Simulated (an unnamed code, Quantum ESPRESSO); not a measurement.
## ErZn (Pm-3m): faulty phonon inputs

Aim: a sound run on ErZn (Pm-3m), then inputs with one fault each.

Main program and level: Quantum ESPRESSO 7.5; DFT PBEsol, scalar-relativistic, plane waves, PseudoDojo norm-conserving, 4f in core pseudopotentials.

This is a report of a sequence of runs, with most program output left out.

### Step 1. The structure

It takes space group Pm-3m (No. 221, cubic). The conventional cell has a = 3.468 Å, b = 3.468 Å, c = 3.468 Å, α = 90.00°, β = 90.00°, γ = 90.00°. Nearest to Er lie 8 Zn at 3.00 Å. Nearest to Zn lie 8 Er at 3.00 Å. Farther neighbours are not listed.

### Step 2. Ground state

Perturbation theory inherits every error of the wavefunctions, so the threshold is set near the limit of the arithmetic. Occupations are smeared.

Input file scf.in:

```
&control
   calculation = 'scf'
   prefix = 'x'
   outdir = './tmp'
   pseudo_dir = './pseudo'
   tprnfor = .true.
   tstress = .true.
/
&system
   ibrav = 1
   celldm(1) = 6.55338112
   nat = 2
   ntyp = 2
   ecutwfc = 76.0
   input_dft = 'pbesol'
   occupations = 'smearing'
   smearing = 'mv'
   degauss = 0.02
/
&electrons
   conv_thr = 1.0d-12
   mixing_beta = 0.7
   electron_maxstep = 100
/
ATOMIC_SPECIES
 Er    167.2590  Er.upf
 Zn     65.3800  Zn.upf
ATOMIC_POSITIONS crystal
 Er     0.000000000   0.000000000   0.000000000
 Zn     0.500000000   0.500000000   0.500000000
K_POINTS automatic
 10 10 10 0 0 0
```

Command:

```bash
$ OMP_NUM_THREADS=1 mpirun -n 4 pw.x -nk 4 -in scf.in > scf.out
```

Wall time 15 s (4 MPI ranks of Arm Neoverse V2, shared host).

This step gave:

| Property | Result |
| --- | --- |
| volume per atom | 20.85 Å³ |
| pressure | -0.2040 GPa |
| gap on the k-mesh | 0 eV |

The cell stands at -0.20 GPa, close enough for stiff modes, while soft ones can move.

### Step 3. Linear response at Γ

At q = 0 one unit cell holds all displacements; symmetry groups them into irreducible representations that are solved one by one. With smeared occupations no response to a homogeneous field can be asked.

Input file ph.in:

```
phonons
&inputph
   prefix = 'x'
   outdir = './tmp'
   fildyn = 'g.dyn'
   tr2_ph = 1.0d-18
   alpha_mix(1) = 0.4
   nmix_ph = 8
/
0.000000000 0.000000000 0.000000000
```

Command:

```bash
$ OMP_NUM_THREADS=1 mpirun -n 4 ph.x -nk 4 -in ph.in > ph.out
```

Run time: 4.3 min. Hardware: 4 MPI ranks.

This step gave:

```
largest acoustic frequency at the zone centre before the sum rule : -19.86 cm⁻¹
highest optical zone-centre mode (no LO-TO term)                  : 139.2 cm⁻¹
lowest optical zone-centre mode                                   : 139.2 cm⁻¹
```

The acoustic modes at Γ come out as far as 19.9 cm⁻¹ from zero, where they should vanish, a sizeable error of basis and grid or of the response kernel of this functional.

### Step 4. Ground state: a cutoff typed in eV

A fault is put into the input on purpose.

Edit scf.in of step 2 so:

```diff
@@ -13,3 +13,3 @@
    ntyp = 2
-   ecutwfc = 76.0
+   ecutwfc = 1034
    input_dft = 'pbesol'
@@ -20,5 +20,5 @@
 &electrons
-   conv_thr = 1.0d-12
+   conv_thr = 1.0d-10
    mixing_beta = 0.7
-   electron_maxstep = 100
+   electron_maxstep = 60
 /
```

Command:

```bash
$ OMP_NUM_THREADS=1 mpirun -n 4 pw.x -nk 4 -in scf.in > scf.out
```

Run time: 90 s. Hardware: 4 MPI ranks.

The run was cut off at its time limit.

The fault: a cutoff typed in eV.

pw.x reads Rydberg, so the basis is 13.6 times higher in energy and about 50 times larger than meant.

### Step 5. Summary of results

```
A cutoff typed in eV (pw.x) : cut off at the time limit
```

With a cutoff typed in eV the run met its time limit without a result.

[Host names and launcher messages were left out of these logs when they were recorded.]

[Logs are printed without paths, hosts, clocks, repeated set-up lines and the standing remarks that a program may print on its own settings, such as how far it seeks lower states.]

[Hosts, paths, dates, database ids (printed as entryN), source tags and the programs' standing remarks are cut or masked in the printed files.]
